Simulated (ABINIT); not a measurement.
# Li2O (Fm-3m): a self-consistent loop beyond G0W0, cycle by cycle

How far does self-consistency move the gap of Li2O (Fm-3m)?

Calculated with ABINIT 10.8.3; LDA and many-body steps on it, plane waves.

## 1. Set-up

It takes space group Fm-3m (No. 225, cubic). The conventional cell has a = 4.610 Å, b = 4.610 Å, c = 4.610 Å, α = 90.00°, β = 90.00°, γ = 90.00°. Nearest to Li lie 4 O at 2.00 Å. Nearest to O lie 8 Li at 2.00 Å. Farther neighbours and most contacts between anions are not listed.

The cell and positions come from the Crystallography Open Database and are kept as given unless a step says otherwise.

## 2. Empty states on the mesh, 4×4×4 mesh, 39 bands

This step: ABINIT 10.8.3; DFT, LDA, plane waves, norm-conserving pseudopotentials.

The sums over transitions need many empty states on a uniform mesh; this step solves for them.

The input, run.abi:

```
acell 3*1.0 Angstrom
rprim 
  0.000000000000 2.305000000000 2.305000000000
  2.305000000000 0.000000000000 2.305000000000
  2.305000000000 2.305000000000 0.000000000000
ntypat 2
znucl 3 8
natom 3
typat 1 1 2
xred 
  0.250000000000 0.250000000000 0.250000000000
  0.750000000000 0.750000000000 0.750000000000
  0.000000000000 0.000000000000 0.000000000000
pp_dirpath "pseudos"
pseudos "Li.upf, O.upf"
ecut 36
ngkpt 4 4 4
nshiftk 1
shiftk 0 0 0
kptopt 1
chksymbreak 0
iscf -2
irdden 1
istwfk *1
nband 39
nbdbuf 4
tolwfr 1e-09
nstep 60
prtvol 0
indata_prefix "in"
outdata_prefix "out"
tmpdata_prefix "tmp"
```

Run with:

```
> OMP_NUM_THREADS=1 mpirun -n 4 abinit run.abi > log
```

Numbers of over 12 decimals in the logs are rounded to 6 here.

What it wrote:

```text
.Version 10.8.3 of ABINIT. v10.8.2 released Aug 2026.

 Symmetries : space group Fm -3 m (#225); Bravais cF (face-center cubic)
[... echo of the input left out ...]
== DATASET  1 ==================================================================
-   mpi_nproc: 4, omp_nthreads: 1 (-1 if OMP is not activated)

--- !DatasetInfo
iteration_state: {dtset: 1, }
dimensions: {natom: 3, nkpt: 8, mband: 39, nsppol: 1, nspinor: 1, nspden: 1, mpw: 1724, }
cutoff_energies: {ecut:  36.0, pawecutdg:  -1.0, }
[...]
1.03605    1.03605    1.04509    1.20495    1.72840    1.72840    1.72840    1.80955
   1.80955    1.86131    1.86131    1.86131    1.93558    1.93558    1.93558    2.15627
   2.15627    2.15627    2.17348    2.48567    2.48670    2.49227    2.49699
 prteigrs : prtvol=0 or 1, do not print more k-points.

== END DATASET(S) ==============================================================
================================================================================

 -outvars: echo values of variables after computation  --------
            nband          39
             nkpt           8
          spgroup         225
 [... the other variables as echoed above ...]

 Calculation completed.
```

It took 4.6 s on 4 MPI ranks of Intel Xeon Platinum 8559C (Emerald Rapids), shared host; peak memory 0.27 GiB; 18 s of CPU time.

Numbers from this step:

| Property | Result |
| --- | --- |
| gap | 4.840 eV |
| k of the valence top | 0, 0, 0 |
| k of the conduction bottom | 0.5, 0.5, 0 |
| least direct gap | 5.306 eV |
| k points computed | 8 |
| lowest point of the top converged band, above the valence top | 56.5695 eV |

On this mesh the gap is 4.840 eV.

The density comes from a self-consistent run that is not shown.

## 3. Screening, 4×4×4 mesh, 35 bands, screening to 130.6 eV

The RPA dielectric matrix is built and inverted for each q.

This step: RPA screening on LDA, plane waves, norm-conserving pseudopotentials.

Changes to run.abi since step 2:

```diff
@@ -21,10 +21,11 @@
 chksymbreak 0
-iscf -2
-irdden 1
 istwfk *1
-nband 39
-nbdbuf 4
-tolwfr 1e-09
-nstep 60
-prtvol 0
+occopt 1
+irdwfk 1
+optdriver 3
+nband 35
+ecuteps 4.8
+inclvkb 2
+awtr 1
+symchi 1
 indata_prefix "in"
```

What it wrote:

```text
.Version 10.8.3 of ABINIT. v10.8.2 released Aug 2026.

 Symmetries : space group Fm -3 m (#225); Bravais cF (face-center cubic)
[... echo of the input left out ...]
== DATASET  1 ==================================================================
-   mpi_nproc: 4, omp_nthreads: 1 (-1 if OMP is not activated)

--- !DatasetInfo
iteration_state: {dtset: 1, }
dimensions: {natom: 3, nkpt: 8, mband: 35, nsppol: 1, nspinor: 1, nspden: 1, mpw: 1724, }
cutoff_energies: {ecut:  36.0, pawecutdg:  -1.0, }
electrons: {nelect:   1.20000000E+01, charge:   0.00000000E+00, occopt:   1.00000000E+00, tsmear:   1.00000000E-02, }

 SCREENING: Calculation of the susceptibility and dielectric matrices

 Based on a program developped by R.W. Godby, V. Olevano, G. Onida, and L. Reining.
 Incorporated in ABINIT by V. Olevano, G.-M. Rignanese, and M. Torrent.
.Using double precision arithmetic ; gwpc =  8

[... cell and pseudopotentials left out ...]
--------------------------------------------------------------------------------

 ==== K-mesh for the wavefunctions ====
 Number of points in the irreducible wedge :     8
[... list of points left out ...]
 Together with 48 symmetry operations and time-reversal symmetry
 yields    64 points in the full Brillouin Zone.

 ==== Q-mesh for the screening function ====
 Number of points in the irreducible wedge :     8
[... list of points left out ...]
 Together with 48 symmetry operations and time-reversal symmetry
 yields    64 points in the full Brillouin Zone.

 setmesh: FFT mesh size selected  =    24x   24x   24
          total number of points  =        13824

 vcoul_init : cutoff-mode = AUXILIARY_FUNCTION
 q-points for optical limit:   1
     1)      0.000010    0.000020    0.000030

- screening: taking advantage of time-reversal symmetry
- Maximum band index for partially occupied states nbvw = 6
- Remaining bands to be divided among processors   nbcw = 29
- Number of bands treated by each node ~7

 Number of electrons calculated from density =   12.0000; Expected =   12.0000
 average of density, n =  0.072601
 r_s =    1.4870
 omega_plasma =   25.9912 [eV]

 calculating chi0 at frequencies [eV] :
  1    0.000000E+00    0.000000E+00
  2    0.000000E+00    2.599121E+01

--------------------------------------------------------------------------------
  q-point number  1        q = ( 0.000000, 0.000000, 0.000000) [r.l.u.]
--------------------------------------------------------------------------------
[... chi0 elements left out ...]
 For q-point:  0.000010 0.000020 0.000030
  dielectric constant =   2.8281
  dielectric constant without local fields =   3.0729

  Average fulfillment of the sum rule on Im[epsilon] for q-point    1 :     49.23  [%]
[... wings left out ...]
  q-point number  2        q = ( 0.250000, 0.000000, 0.000000) [r.l.u.]
--------------------------------------------------------------------------------
[... chi0 elements left out ...]
  Average fulfillment of the sum rule on Im[epsilon] for q-point    2 :     68.29  [%]

 [... 6 further q-points ...]
```

It took 3.8 s on 4 MPI ranks; peak memory 0.42 GiB; 15 s of CPU time.

This step gave:

| Quantity | Value |
| --- | --- |
| ε∞ with local fields, on this mesh, along the program's q direction | 2.828 |
| the same without local fields | 3.073 |
| plasma frequency | 25.99 eV |
| plane waves in the screening matrix | 65 |

Local fields lower ε∞ by 8 %. On a Γ-centred mesh this coarse the value itself is usually too large, while a short band sum pulls it down.

## 4. G0W0

The self-energy is evaluated for the states that the input lists, and the levels follow from it, in one-shot runs by the linearised quasiparticle equation.

This step: G0W0 on LDA, plane waves, norm-conserving pseudopotentials.

Changes to run.abi since step 3:

```diff
@@ -24,8 +24,17 @@
 irdwfk 1
-optdriver 3
+optdriver 4
 nband 35
+gwcalctyp 0
+ecutsigx 36
+symsigma 1
+nkptgw 2
+kptgw 
+  0.0000000000 0.0000000000 0.0000000000
+  0.5000000000 0.5000000000 0.0000000000
+bdgw 
+  4 10
+  5 9
 ecuteps 4.8
-inclvkb 2
-awtr 1
-symchi 1
+irdscr 1
+ppmodel 1
 indata_prefix "in"
```

What it wrote:

```text
.Version 10.8.3 of ABINIT. v10.8.2 released Aug 2026.

 Symmetries : space group Fm -3 m (#225); Bravais cF (face-center cubic)
[... echo of the input left out ...]
== DATASET  1 ==================================================================
-   mpi_nproc: 4, omp_nthreads: 1 (-1 if OMP is not activated)

--- !DatasetInfo
iteration_state: {dtset: 1, }
dimensions: {natom: 3, nkpt: 8, mband: 35, nsppol: 1, nspinor: 1, nspden: 1, mpw: 1724, }
cutoff_energies: {ecut:  36.0, pawecutdg:  -1.0, }
electrons: {nelect:   1.20000000E+01, charge:   0.00000000E+00, occopt:   1.00000000E+00, tsmear:   1.00000000E-02, }

 SIGMA: Calculation of the GW corrections

 Based on a program developped by R.W. Godby, V. Olevano, G. Onida, and L. Reining.
 Incorporated in ABINIT by V. Olevano, G.-M. Rignanese, and M. Torrent.
.Using double precision arithmetic ; gwpc =  8

[... cell and pseudopotentials left out ...]
--------------------------------------------------------------------------------

 ==== K-mesh for the wavefunctions ====
 Number of points in the irreducible wedge :     8
[... list of points left out ...]
 Together with 48 symmetry operations and time-reversal symmetry
 yields    64 points in the full Brillouin Zone.

 ==== Q-mesh for screening function ====
 Number of points in the irreducible wedge :     8
[... list of points left out ...]
 Together with 48 symmetry operations and time-reversal symmetry
 yields    64 points in the full Brillouin Zone.

 vcoul_init : cutoff-mode = AUXILIARY_FUNCTION
 q-points for optical limit:   1
     1)      0.000010    0.000020    0.000030
 setmesh: FFT mesh size selected  =    36x   36x   36
          total number of points  =        46656

 Number of electrons calculated from density =   12.0000; Expected =   12.0000
 average of density, n =  0.072601
 r_s =    1.4870
 omega_plasma =   25.9912 [eV]

 === KS Band Gaps ===
  >>>> For spin  1
   Minimum direct gap =   5.3066 [eV], located at k-point      :   0.0000  0.0000  0.0000
   Fundamental gap    =   4.8404 [eV], Top of valence bands at :   0.0000  0.0000  0.0000
                                       Bottom of conduction at :   0.5000  0.5000  0.0000
 SIGMA fundamental parameters:
 PLASMON POLE MODEL  1
 number of plane-waves for SigmaX                 1687
 number of plane-waves for SigmaC and W             65
 number of plane-waves for wavefunctions          1687
 number of bands                                    35
 number of independent spin polarizations            1
 number of spinorial components                      1
 number of k-points in IBZ                           8
 number of q-points in IBZ                           8
 number of symmetry operations                      48
 number of k-points in BZ                           64
 number of q-points in BZ                           64
 number of frequencies for dSigma/dE                 9
 frequency step for dSigma/dE [eV]                0.25
 number of omega for Sigma on real axis              0
 max omega for Sigma on real axis  [eV]           0.00
 zcut for avoiding poles [eV]                     0.10

 EPSILON^-1 parameters (SCR file):
 dimension of the eps^-1 matrix on file             65
 dimension of the eps^-1 matrix used                65
 number of plane-waves for wavefunctions          1687
 number of bands                                    35
 number of q-points in IBZ                           8
 number of frequencies                               2
 number of real frequencies                          1
 number of imag frequencies                          1

 matrix elements of self-energy operator (all in [eV])

 Perturbative Calculation

--- !SelfEnergy_ee
iteration_state: {dtset: 1, }
kpoint     : [   0.000,    0.000,    0.000, ]
spin       : 1
KS_gap     :    5.307
QP_gap     :    7.702
Delta_QP_KS:    2.395
data: !SigmaeeData |
     Band     E0 <VxcDFT>   SigX SigC(E0)      Z dSigC/dE  Sig(E)    E-E0       E
        4   0.575 -19.074 -24.686   4.236   0.792  -0.263 -20.163  -1.090  -0.514
        5   0.575 -19.074 -24.686   4.236   0.792  -0.263 -20.163  -1.090  -0.514
        6   0.575 -19.074 -24.686   4.236   0.792  -0.263 -20.163  -1.090  -0.514
        7   5.882 -10.964  -6.079  -3.344   0.848  -0.179  -9.658   1.306   7.188
        8  12.234  -9.780  -3.533  -3.797   0.858  -0.166  -7.678   2.102  14.336
        9  12.234  -9.780  -3.533  -3.797   0.858  -0.166  -7.678   2.102  14.336
[...]
--- !SelfEnergy_ee
iteration_state: {dtset: 1, }
kpoint     : [   0.500,    0.500,    0.000, ]
spin       : 1
KS_gap     :    6.272
QP_gap     :    8.891
Delta_QP_KS:    2.618
data: !SigmaeeData |
     Band     E0 <VxcDFT>   SigX SigC(E0)      Z dSigC/dE  Sig(E)    E-E0       E
[...]
7   5.416  -8.711  -3.876  -3.284   0.859  -0.164  -7.378   1.333   6.749
        8  13.891 -12.976  -5.959  -4.220   0.814  -0.228 -10.699   2.277  16.168
        9  13.891 -12.976  -5.959  -4.220   0.814  -0.228 -10.699   2.277  16.168

== END DATASET(S) ==============================================================
================================================================================

 -outvars: echo values of variables after computation  --------
           etotal      0.0000000000E+00
            nband          35
             nkpt           8
          spgroup         225
 [... the other variables as echoed above ...]

 Calculation completed.
```

Run time: 2.4 s. Hardware: 4 MPI ranks; peak memory 0.13 GiB.

Numbers from this step:

* G0W0 gap on the points computed: 7.263 eV
* starting gap on the mesh: 4.840 eV
* k of the valence top: 0, 0, 0
* k of the conduction bottom: 0.5, 0.5, 0
* Z at the valence top: 0.792
* Z at the conduction bottom: 0.859
* least direct G0W0 gap on the computed points: 7.702 eV

The gap on the mesh goes from 4.84 eV to 7.26 eV, a correction of +2.42 eV.

(Part 1 of 2 ends here.)

[Paths, hosts, dates, memory and timing lines, banners, echoed tables and standing remarks are left out of the program output.]

[Logs are printed without paths, hosts, clocks, repeated set-up lines and the standing remarks that a program may print on its own settings, such as how far it seeks lower states.]

[Runs of the session that timed out or met a known fault of the program may be left out.]

[Hosts, paths, dates, database ids (printed as entryN), source tags and the programs' standing remarks are cut or masked in the printed files.]

[G0W0 gaps are taken among the corrected bands and points alone; a level outside them can change the order at an edge.]

[Where the unnamed code stands beside ABINIT at settings called matched, ABINIT's density can come from a denser mesh and the files from another edition; pairs whose starting gaps differed by over 0.03 eV were left out, so agreement reads better than it is.]
